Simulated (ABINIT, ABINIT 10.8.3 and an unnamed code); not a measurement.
# TePb (Fm-3m): Bethe-Salpeter spectra with ABINIT

Wanted: excitons and ε₂ of TePb (Fm-3m), with cost.

Main program and level: ABINIT 10.8.3 and the unnamed code; PBE and many-body steps on it, plane waves.

**1. Starting point**

The structure is cubic, space group Fm-3m (No. 225). The conventional cell has a = 6.462 Å, b = 6.462 Å, c = 6.462 Å, α = 90.00°, β = 90.00°, γ = 90.00°. Nearest to Te lie 6 Pb at 3.23 Å. Nearest to Pb lie 6 Te at 3.23 Å. Farther neighbours and most contacts between anions are not listed.

As a file:

```cif
data_structure
_symmetry_space_group_name_H-M 'Fm-3m'
_symmetry_Int_Tables_number 225
_cell_length_a 6.4620
_cell_length_b 6.4620
_cell_length_c 6.4620
_cell_angle_alpha 90.000
_cell_angle_beta 90.000
_cell_angle_gamma 90.000
_cell_volume 269.84
loop_
_atom_site_label
_atom_site_type_symbol
_atom_site_symmetry_multiplicity
_atom_site_Wyckoff_symbol
_atom_site_fract_x
_atom_site_fract_y
_atom_site_fract_z
_atom_site_occupancy
Te1 Te 4 b 0.50000 0.00000 0.00000 1
Pb1 Pb 4 a 0.00000 0.00000 0.00000 1
```

The cell and positions come from the Crystallography Open Database and are kept as given unless a step says otherwise. Spin-orbit coupling is left out unless a step names it.

**2. Empty states on the mesh, 4×4×4 mesh, 213 bands**

This step: ABINIT 10.8.3; DFT, PBE, plane waves, norm-conserving pseudopotentials.

The sums over transitions need many empty states on a uniform mesh; this step solves for them.

run.abi reads:

```
acell 3*1.0 Angstrom
rprim 
  -0.000000000000 3.231000000000 3.231000000000
  3.231000000000 0.000000000000 3.231000000000
  3.231000000000 3.231000000000 0.000000000000
ntypat 2
znucl 52 82
natom 2
typat 1 2
xred 
  0.500000000000 0.500000000000 0.500000000000
  0.000000000000 0.000000000000 0.000000000000
pp_dirpath "pseudos"
pseudos "Te.upf, Pb.upf"
ecut 39
ngkpt 4 4 4
nshiftk 1
shiftk 0 0 0
kptopt 1
chksymbreak 0
irdden 1
istwfk *1
nband 213
prtvol 0
optdriver 6
gwr_task "HDIAGO"
paral_kgb 0
occopt 1
indata_prefix "in"
outdata_prefix "out"
tmpdata_prefix "tmp"
```

Run with:

```console
OMP_NUM_THREADS=1 mpirun -n 8 abinit run.abi > log
```

Output:

```text
.Version 10.8.3 of ABINIT. v10.8.2 released Aug 2026.

 Symmetries : space group Fm -3 m (#225); Bravais cF (face-center cubic)
[... echo of the input left out ...]
== DATASET  1 ==================================================================
-   mpi_nproc: 8, omp_nthreads: 1 (-1 if OMP is not activated)

--- !DatasetInfo
iteration_state: {dtset: 1, }
dimensions: {natom: 2, nkpt: 8, mband: 213, nsppol: 1, nspinor: 1, nspden: 1, mpw: 5346, }
cutoff_energies: {ecut:  39.0, pawecutdg:  -1.0, }
[...]
Direct band gap semiconductor
 Fundamental gap:     0.739 (eV)
   VBM:     7.229 (eV) at k: [ 5.0000E-01,  0.0000E+00,  0.0000E+00]
   CBM:     7.968 (eV) at k: [ 5.0000E-01,  0.0000E+00,  0.0000E+00]
 Direct gap:         0.739 (eV) at k: [ 5.0000E-01,  0.0000E+00,  0.0000E+00]

== END DATASET(S) ==============================================================
================================================================================

 -outvars: echo values of variables after computation  --------
           etotal      0.0000000000E+00
            nband         213
             nkpt           8
          spgroup         225
 [... the other variables as echoed above ...]

 Calculation completed.
```

The job ended after 85 s (8 MPI ranks of Intel Xeon Platinum 8488C (Sapphire Rapids), shared host; peak memory 12 GiB; 11 min of CPU time).

Numbers from this step:

```
gap                                                           : 0.7389 eV
k of the valence top                                          : 0.5, 0, 0
k of the conduction bottom                                    : 0.5, 0, 0
least direct gap                                              : 0.7389 eV
k points computed                                             : 8
lowest point of the top converged band, above the valence top : 100.0865 eV
```

On this mesh the gap is 0.739 eV.

The density comes from a self-consistent run that is not shown.

**3. Screening, 4×4×4 mesh, 205 bands, screening to 179.6 eV**

The RPA dielectric matrix is built and inverted for each q.

This step: RPA screening on PBE, plane waves, norm-conserving pseudopotentials.

Changes to run.abi since step 2:

```diff
@@ -20,10 +20,11 @@
 chksymbreak 0
-irdden 1
 istwfk *1
-nband 213
-prtvol 0
-optdriver 6
-gwr_task "HDIAGO"
-paral_kgb 0
 occopt 1
+irdwfk 1
+optdriver 3
+nband 205
+ecuteps 6.6
+inclvkb 2
+awtr 1
+symchi 1
 indata_prefix "in"
```

Output:

```text
.Version 10.8.3 of ABINIT. v10.8.2 released Aug 2026.

 Symmetries : space group Fm -3 m (#225); Bravais cF (face-center cubic)
[... echo of the input left out ...]
== DATASET  1 ==================================================================
-   mpi_nproc: 8, omp_nthreads: 1 (-1 if OMP is not activated)

--- !DatasetInfo
iteration_state: {dtset: 1, }
dimensions: {natom: 2, nkpt: 8, mband: 205, nsppol: 1, nspinor: 1, nspden: 1, mpw: 5346, }
cutoff_energies: {ecut:  39.0, pawecutdg:  -1.0, }
[...]
--------------------------------------------------------------------------------
[... chi0 elements left out ...]
 For q-point:  0.000010 0.000020 0.000030
  dielectric constant =  38.5581
  dielectric constant without local fields =  41.2415

  Average fulfillment of the sum rule on Im[epsilon] for q-point    1 :     75.76  [%]
[... wings left out ...]
  q-point number  2        q = ( 0.250000, 0.000000, 0.000000) [r.l.u.]
--------------------------------------------------------------------------------
[... chi0 elements left out ...]
  Average fulfillment of the sum rule on Im[epsilon] for q-point    2 :     84.55  [%]

 [... 6 further q-points ...]
```

It took 92 s on 8 MPI ranks; peak memory 3.4 GiB; 12 min of CPU time.

This step gave:

```yaml
eps_infinity_with_local_fields_on_this_mesh_along_the_program_s_q_direction: 38.56
the_same_without_local_fields: 41.24
plasma_frequency: 30.66 eV
plane_waves_in_the_screening_matrix: 339
```

Local fields lower ε∞ by 7 %.

**4. Self-energy, 4×4×4 mesh, 205 bands, screening to 179.6 eV**

The self-energy is evaluated for the states that the input lists, and the levels follow from it, in one-shot runs by the linearised quasiparticle equation.

This step: G0W0 on PBE, plane waves, norm-conserving pseudopotentials.

Changes to run.abi since step 3:

```diff
@@ -23,8 +23,17 @@
 irdwfk 1
-optdriver 3
+optdriver 4
 nband 205
+gwcalctyp 0
+ecutsigx 39
+symsigma 1
+nkptgw 2
+kptgw 
+  0.5000000000 0.0000000000 0.0000000000
+  0.0000000000 0.0000000000 0.0000000000
+bdgw 
+  21 26
+  21 26
 ecuteps 6.6
-inclvkb 2
-awtr 1
-symchi 1
+irdscr 1
+ppmodel 1
 indata_prefix "in"
```

Output:

```text
.Version 10.8.3 of ABINIT. v10.8.2 released Aug 2026.

 Symmetries : space group Fm -3 m (#225); Bravais cF (face-center cubic)
[... echo of the input left out ...]
== DATASET  1 ==================================================================
-   mpi_nproc: 8, omp_nthreads: 1 (-1 if OMP is not activated)

--- !DatasetInfo
iteration_state: {dtset: 1, }
dimensions: {natom: 2, nkpt: 8, mband: 205, nsppol: 1, nspinor: 1, nspden: 1, mpw: 5346, }
cutoff_energies: {ecut:  39.0, pawecutdg:  -1.0, }
[...]
Band     E0 <VxcDFT>   SigX SigC(E0)      Z dSigC/dE  Sig(E)    E-E0       E
[...]
25  11.309 -11.610  -7.068  -4.590   0.792  -0.263 -11.648  -0.038  11.271
       26  11.309 -11.610  -7.068  -4.590   0.792  -0.263 -11.648  -0.038  11.271

== END DATASET(S) ==============================================================
================================================================================

 -outvars: echo values of variables after computation  --------
           etotal      0.0000000000E+00
            nband         205
             nkpt           8
          spgroup         225
 [... the other variables as echoed above ...]

 Calculation completed.
```

It took 20 s on 8 MPI ranks; peak memory 2.8 GiB; 2.6 min of CPU time.

Numbers from this step:

```yaml
g0w0_gap_on_the_points_computed: 0.9070 eV
starting_gap_on_the_mesh: 0.7389 eV
k_of_the_valence_top: 0.5, 0, 0
k_of_the_conduction_bottom: 0.5, 0, 0
least_direct_g0w0_gap_on_the_computed_points: 0.9070 eV
```

The gap on the mesh goes from 0.74 eV to 0.91 eV, a correction of +0.17 eV.

The gap opens by 0.168 eV; the next steps shift the empty bands rigidly by 0.168 eV.

**5. Excitons**

Optical absorption needs the electron-hole interaction, solved here in a basis of vertical transitions on the mesh.

This step: Bethe-Salpeter equation on PBE with a scissors shift, plane waves, norm-conserving pseudopotentials.

Changes to run.abi since step 4:

```diff
@@ -23,17 +23,17 @@
 irdwfk 1
-optdriver 4
-nband 205
-gwcalctyp 0
-ecutsigx 39
-symsigma 1
-nkptgw 2
-kptgw 
-  0.5000000000 0.0000000000 0.0000000000
-  0.0000000000 0.0000000000 0.0000000000
-bdgw 
-  21 26
-  21 26
-ecuteps 6.6
+optdriver 99
+bs_calctype 1
+mbpt_sciss 0.168 eV
+bs_loband 21
+nband 27
+bs_exchange_term 1
+bs_coulomb_term 11
+bs_coupling 0
+bs_algorithm 1
+bs_freq_mesh 0 7 0.05 eV
+zcut 0.15 eV
+ecuteps 4
+ecutwfn 19.5
+inclvkb 2
 irdscr 1
-ppmodel 1
 indata_prefix "in"
```

Output:

```text
.Version 10.8.3 of ABINIT. v10.8.2 released Aug 2026.

 Symmetries : space group Fm -3 m (#225); Bravais cF (face-center cubic)
[... echo of the input left out ...]
== DATASET  1 ==================================================================
-   mpi_nproc: 8, omp_nthreads: 1 (-1 if OMP is not activated)

--- !DatasetInfo
iteration_state: {dtset: 1, }
dimensions: {natom: 2, nkpt: 8, mband: 27, nsppol: 1, nspinor: 1, nspden: 1, mpw: 1893, }
cutoff_energies: {ecut:  19.5, pawecutdg:  -1.0, }
electrons: {nelect:   4.60000000E+01, charge:   0.00000000E+00, occopt:   1.00000000E+00, tsmear:   1.00000000E-02, }

 Exciton: Calculation of dielectric properties by solving the Bethe-Salpeter equation
 in frequency domain and reciprocal space on a transitions basis set.
 Based on a program developed by L. Reining, V. Olevano, F. Sottile,
 S. Albrecht, and G. Onida. Incorporated in ABINIT by M. Giantomassi.

.Using double precision arithmetic ; gwpc =  8

[... cell and pseudopotentials left out ...]
--------------------------------------------------------------------------------

 ==== K-mesh for the wavefunctions ====
 Number of points in the irreducible wedge :     8
[... list of points left out ...]
 Together with 48 symmetry operations and time-reversal symmetry
 yields    64 points in the full Brillouin Zone.

 ==== Q-mesh for the screening function ====
 Number of points in the irreducible wedge :     8
[... list of points left out ...]
 Together with 48 symmetry operations and time-reversal symmetry
 yields    64 points in the full Brillouin Zone.

 vcoul_init : cutoff-mode = AUXILIARY_FUNCTION
 q-points for optical limit:   1
     1)      0.000010    0.000020    0.000030
 setmesh: FFT mesh size selected  =    25x   25x   25
          total number of points  =        15625

 ==== Fundamental parameters for the solution of the Bethe-Salpeter equation: ====
 Algorithm: Direct diagonalization.
 Dimension of the v, W matrices,  npweps  = 169
 Cutoff for the wavefunctions,    npwwfn  = 1893
 Number of k-points in the IBZ,   nkibz   = 8
 Highest empty band included,     nband   = 27
 === Spin UP ===
 Number of resonant transitions          768
 Lowest occupied state                   21
 Highest occupied state                  23
 Lowest unoccupied state                 24
 Highest unoccupied state                27
 Minimum frequency [eV]           Emin    =   0.00
 Maximum frequency [eV]           Emax    =   7.00
 Frequency step [eV]              dE      =   0.05
 Lorentzian broadening [eV]       eta     =   0.15
 RPA L0 with KS energies and KS wavefunctions
 Scissors operator energy [eV] =          0.17
 Local fields effects (v term) included
 Excitonic effects (W term) included
 Full W_GG' included
 W is read from an external SCR file
 Resonant-only calculation (Hermitian case)

 Calculating epsilon_Macro(q-->0,w), along the following directions:
 q = (  1.122084  0.000000  0.000000) [r.l.u.]
 q = (  0.000000  1.122084  0.000000) [r.l.u.]
 q = (  0.000000  0.000000  1.122084) [r.l.u.]
 q = (  0.000000  0.971753  0.971753) [r.l.u.]
 q = (  0.971753  0.000000  0.971753) [r.l.u.]
 q = (  0.971753  0.971753  0.000000) [r.l.u.]
 Number of electrons calculated from density =   45.8229; Expected =   46.0000
 average of density, n =  0.100657
 r_s =    1.3336
 omega_plasma =   30.6040 [eV]

. Writing resonant excitonic Hamiltonian on file out_BSR; file size=   0.00 [Gb].
 Direct diagonalization of the resonant excitonic Hamiltonian, Matrix size= 768
. Using LAPACK sequential version.
 Excitonic eigenvalues in eV up to n=   32
   0.86135   0.86715   0.86717   0.87039   1.37740   1.38309   1.38316   1.38886
   1.38886   1.39056   1.39556   1.39556   1.72577   1.73148   1.73154   1.73871
   1.73872   1.74150   1.74367   1.74369   2.13997   2.14044   2.14322   2.14529
   2.14619   2.14722   2.26860   2.26952   2.26962   2.27137   2.27156   2.27333

 First excitonic eigenvalue=    0.86 [eV]
 Last  excitonic eigenvalue=   11.50 [eV]

 GW  direct gap       0.91  0.00 [eV]
 EXC direct gap       0.86  0.00 [eV]
 EXC binding energy   0.05  0.00 [eV]

 Excitonic eigenvalues up to the GW energy gap [eV]
  1 (  0.86  0.00)
  2 (  0.87  0.00)
  3 (  0.87  0.00)
  4 (  0.87  0.00)

 Macroscopic dielectric function:
 omega [eV] <KS_RPA_nlf>  <GW_RPA_nlf>  <BSE>
   0.0000  39.9812   0.0000  36.2469   0.0000  38.6526   0.0000
   0.0500  40.0262   0.2938  36.2780   0.1975  38.6906   0.2433
   0.1000  40.1619   0.5951  36.3719   0.3984  38.8054   0.4913
   0.1500  40.3912   0.9119  36.5298   0.6062  38.9987   0.7491
   0.2000  40.7183   1.2538  36.7543   0.8249  39.2739   1.0222
   0.2500  41.1497   1.6327  37.0486   1.0592  39.6356   1.3176
   0.3000  41.6938   2.0648  37.4176   1.3149  40.0901   1.6436
   0.3500  42.3607   2.5727  37.8671   1.5991  40.6456   2.0113
   0.4000  43.1610   3.1895  38.4047   1.9218  41.3124   2.4358
   0.4500  44.1017   3.9659  39.0399   2.2962  42.1027   2.9383

 Writing KS-RPA macroscopic dielectric function without local fields to file: out_RPA_NLF_MDF
 Writing GW-RPA macroscopic dielectric function without local fields to file: out_GW_NLF_MDF
 Writing EXC Macroscopic dielectric function to file: out_EXC_MDF

== END DATASET(S) ==============================================================
================================================================================

 -outvars: echo values of variables after computation  --------
           etotal      0.0000000000E+00
            nband          27
             nkpt           8
          spgroup         225
 [... the other variables as echoed above ...]

 Calculation completed.
```

Wall time 9.9 s (8 MPI ranks); peak memory 0.81 GiB.

Numbers from this step:

| Property | Result |
| --- | --- |
| direct gap of the transition levels | 0.9070 eV |
| transitions in the window | 768 |
| first strong exciton (over a fiftieth of the strongest listed) | 0.8671 eV |
| lowest state | 0.8613 eV |
| binding of the lowest state below the direct gap | 0.04565 eV |
| Coulomb term of one mesh cell | 0.06513 eV |

The binding is 0.70 times the screened Coulomb term of one mesh cell (0.07 eV), so it is not shown settled.

The lowest state lies at 0.861 eV, 0.046 eV under the direct gap.

Lines within 3 meV are set at the lowest of them, and the highest group, which the list may cut short, is left out. Lines of the exciton spectrum (strongest = 100):

| position (eV) | lines merged | oscillator strength, relative |
| --- | --- | --- |
| 0.861 | 1 | 0.5 |
| 0.867 | 2 | 26 |
| 0.870 | 1 | 11 |
| 1.377 | 1 | 81 |
| 1.383 | 2 | 100 |
| 1.389 | 3 | 51 |
| 1.396 | 2 | 4.8 |
| 1.726 | 1 | 44 |
| 1.732 | 2 | 74 |

Mean over the three Cartesian directions of q; broadening 0.15 eV; transition window only. Limits: finite bands, cutoff and mesh; no spin-orbit coupling; exciton not shown settled in the k mesh. The ε₂ by photon energy; read off at these points:

| photon energy (eV) | BSE | no electron-hole interaction | Kohn-Sham, no shift |
| --- | --- | --- | --- |
| 0.00 | 0 | 0 | 0 |
| 0.20 | 1.02 | 0.825 | 1.25 |
| 0.40 | 2.44 | 1.92 | 3.19 |
| 0.60 | 5.30 | 3.97 | 8.21 |
| 0.80 | 13.9 | 9.92 | 14.4 |
| 1.00 | 16.8 | 14.3 | 18.5 |
| 1.20 | 32.2 | 21.3 | 53.7 |
| 1.30 | 57.2 | 36.4 | 67.6 |
| 1.40 | 74.0 | 62.1 | 49.4 |
| 1.45 | 65.9 | 68.4 | 43.1 |
| 1.60 | 45.7 | 44.9 | 47.2 |
| 1.70 | 51.7 | 42.9 | 41.2 |
| 1.80 | 45.1 | 47.4 | 32.8 |
| 2.00 | 36.8 | 32.7 | 52.4 |
| 2.10 | 51.2 | 41.2 | 58.4 |
| 2.20 | 57.5 | 56.5 | 51.9 |
| 2.25 | 56.1 | 58.6 | 46.7 |
| 2.40 | 42.4 | 48.5 | 40.1 |
| 2.60 | 26.2 | 37.8 | 23.2 |
| 2.80 | 20.9 | 22.9 | 25.6 |
| 3.00 | 17.3 | 24.4 | 15.0 |
| 3.20 | 11.3 | 14.2 | 11.3 |
| 3.40 | 8.58 | 10.9 | 8.27 |
| 3.60 | 5.69 | 7.81 | 8.61 |
| 3.80 | 6.83 | 8.76 | 5.42 |
| 4.00 | 3.96 | 5.04 | 4.61 |
| 4.20 | 2.84 | 4.35 | 2.37 |
| 4.40 | 1.58 | 2.17 | 1.51 |
| 4.60 | 1.18 | 1.46 | 1.25 |
| 4.80 | 1.08 | 1.24 | 1.28 |
| 5.00 | 1.20 | 1.32 | 1.80 |
| 5.20 | 1.91 | 1.99 | 3.83 |
| 5.40 | 4.23 | 4.45 | 4.60 |
| 5.60 | 3.17 | 4.21 | 3.42 |
| 5.80 | 3.10 | 3.17 | 2.14 |
| 6.00 | 2.37 | 2.14 | 3.24 |
| 6.20 | 4.56 | 3.71 | 5.56 |
| 6.40 | 4.73 | 5.46 | 3.21 |
| 6.60 | 2.74 | 3.04 | 3.59 |
| 6.80 | 3.32 | 3.66 | 2.73 |

**6. Triplet (no exchange term)**

Changes to run.abi since step 5:

```diff
@@ -27,4 +27,4 @@
 bs_loband 21
-nband 27
-bs_exchange_term 1
+nband 26
+bs_exchange_term 0
 bs_coulomb_term 11
@@ -32,3 +32,3 @@
 bs_algorithm 1
-bs_freq_mesh 0 7 0.05 eV
+bs_freq_mesh 0 5 0.05 eV
 zcut 0.15 eV
```

Output:

```text
.Version 10.8.3 of ABINIT. v10.8.2 released Aug 2026.

 Symmetries : space group Fm -3 m (#225); Bravais cF (face-center cubic)
[... echo of the input left out ...]
== DATASET  1 ==================================================================
-   mpi_nproc: 8, omp_nthreads: 1 (-1 if OMP is not activated)

--- !DatasetInfo
iteration_state: {dtset: 1, }
dimensions: {natom: 2, nkpt: 8, mband: 26, nsppol: 1, nspinor: 1, nspden: 1, mpw: 1893, }
cutoff_energies: {ecut:  19.5, pawecutdg:  -1.0, }
electrons: {nelect:   4.60000000E+01, charge:   0.00000000E+00, occopt:   1.00000000E+00, tsmear:   1.00000000E-02, }

 Exciton: Calculation of dielectric properties by solving the Bethe-Salpeter equation
 in frequency domain and reciprocal space on a transitions basis set.
 Based on a program developed by L. Reining, V. Olevano, F. Sottile,
 S. Albrecht, and G. Onida. Incorporated in ABINIT by M. Giantomassi.

.Using double precision arithmetic ; gwpc =  8

[... cell and pseudopotentials left out ...]
--------------------------------------------------------------------------------

 ==== K-mesh for the wavefunctions ====
 Number of points in the irreducible wedge :     8
[... list of points left out ...]
 Together with 48 symmetry operations and time-reversal symmetry
 yields    64 points in the full Brillouin Zone.

 ==== Q-mesh for the screening function ====
 Number of points in the irreducible wedge :     8
[... list of points left out ...]
 Together with 48 symmetry operations and time-reversal symmetry
 yields    64 points in the full Brillouin Zone.

 vcoul_init : cutoff-mode = AUXILIARY_FUNCTION
 q-points for optical limit:   1
     1)      0.000010    0.000020    0.000030
 setmesh: FFT mesh size selected  =    25x   25x   25
[...]
Number of electrons calculated from density =   45.8229; Expected =   46.0000
 average of density, n =  0.100657
 r_s =    1.3336
 omega_plasma =   30.6040 [eV]

. Writing resonant excitonic Hamiltonian on file out_BSR; file size=   0.00 [Gb].
 Direct diagonalization of the resonant excitonic Hamiltonian, Matrix size= 576
. Using LAPACK sequential version.
 Excitonic eigenvalues in eV up to n=   32
   0.83927   0.83940   0.84323   0.84589   1.35897   1.36733   1.36753   1.38599
   1.38600   1.38867   1.39485   1.39485   1.71172   1.71853   1.71864   1.73617
   1.73618   1.73843   1.74281   1.74282   2.12216   2.12453   2.13250   2.14015
   2.14146   2.14392   2.24376   2.24711   2.25481   2.26251   2.26281   2.26618

 First excitonic eigenvalue=    0.84 [eV]
 Last  excitonic eigenvalue=   10.08 [eV]

 GW  direct gap       0.91  0.00 [eV]
 EXC direct gap       0.84  0.00 [eV]
 EXC binding energy   0.07  0.00 [eV]

 Excitonic eigenvalues up to the GW energy gap [eV]
  1 (  0.84  0.00)
  2 (  0.84  0.00)
  3 (  0.84  0.00)
  4 (  0.85  0.00)

 Macroscopic dielectric function:
 omega [eV] <KS_RPA_nlf>  <GW_RPA_nlf>  <BSE>
   0.0000  39.5601   0.0000  35.8355   0.0000  39.5304   0.0000
   0.0500  39.6051   0.2937  35.8666   0.1974  39.5713   0.2628
   0.1000  39.7408   0.5949  35.9604   0.3981  39.6949   0.5309
[...]
0.4000  42.7385   3.1885  37.9921   1.9209  42.4007   2.6663
   0.4500  43.6789   3.9648  38.6269   2.2952  43.2551   3.2324

 Writing KS-RPA macroscopic dielectric function without local fields to file: out_RPA_NLF_MDF
 Writing GW-RPA macroscopic dielectric function without local fields to file: out_GW_NLF_MDF
 Writing EXC Macroscopic dielectric function to file: out_EXC_MDF

== END DATASET(S) ==============================================================
================================================================================

 -outvars: echo values of variables after computation  --------
           etotal      0.0000000000E+00
            nband          26
             nkpt           8
          spgroup         225
 [... the other variables as echoed above ...]

 Calculation completed.
```

The job ended after 6.7 s (8 MPI ranks; peak memory 0.78 GiB; 51 s of CPU time).

The lowest triplet lies at 0.839 eV; without spin-orbit coupling triplets are dark, so no spectrum is read.

(Continued in part 2 of 3.)

[Paths, hosts, dates, memory and timing lines, banners, echoed tables and standing remarks are left out of the program output.]

[Logs are printed without paths, hosts, clocks, repeated set-up lines and the standing remarks that a program may print on its own settings, such as how far it seeks lower states.]

[Runs of the session that timed out or met a known fault of the program may be left out.]

[Hosts, paths, dates, database ids (printed as entryN), source tags and the programs' standing remarks are cut or masked in the printed files.]

[G0W0 gaps are taken among the corrected bands and points alone; a level outside them can change the order at an edge.]

[Where the unnamed code stands beside ABINIT at settings called matched, ABINIT's density can come from a denser mesh and the files from another edition; pairs whose starting gaps differed by over 0.03 eV were left out, so agreement reads better than it is.]
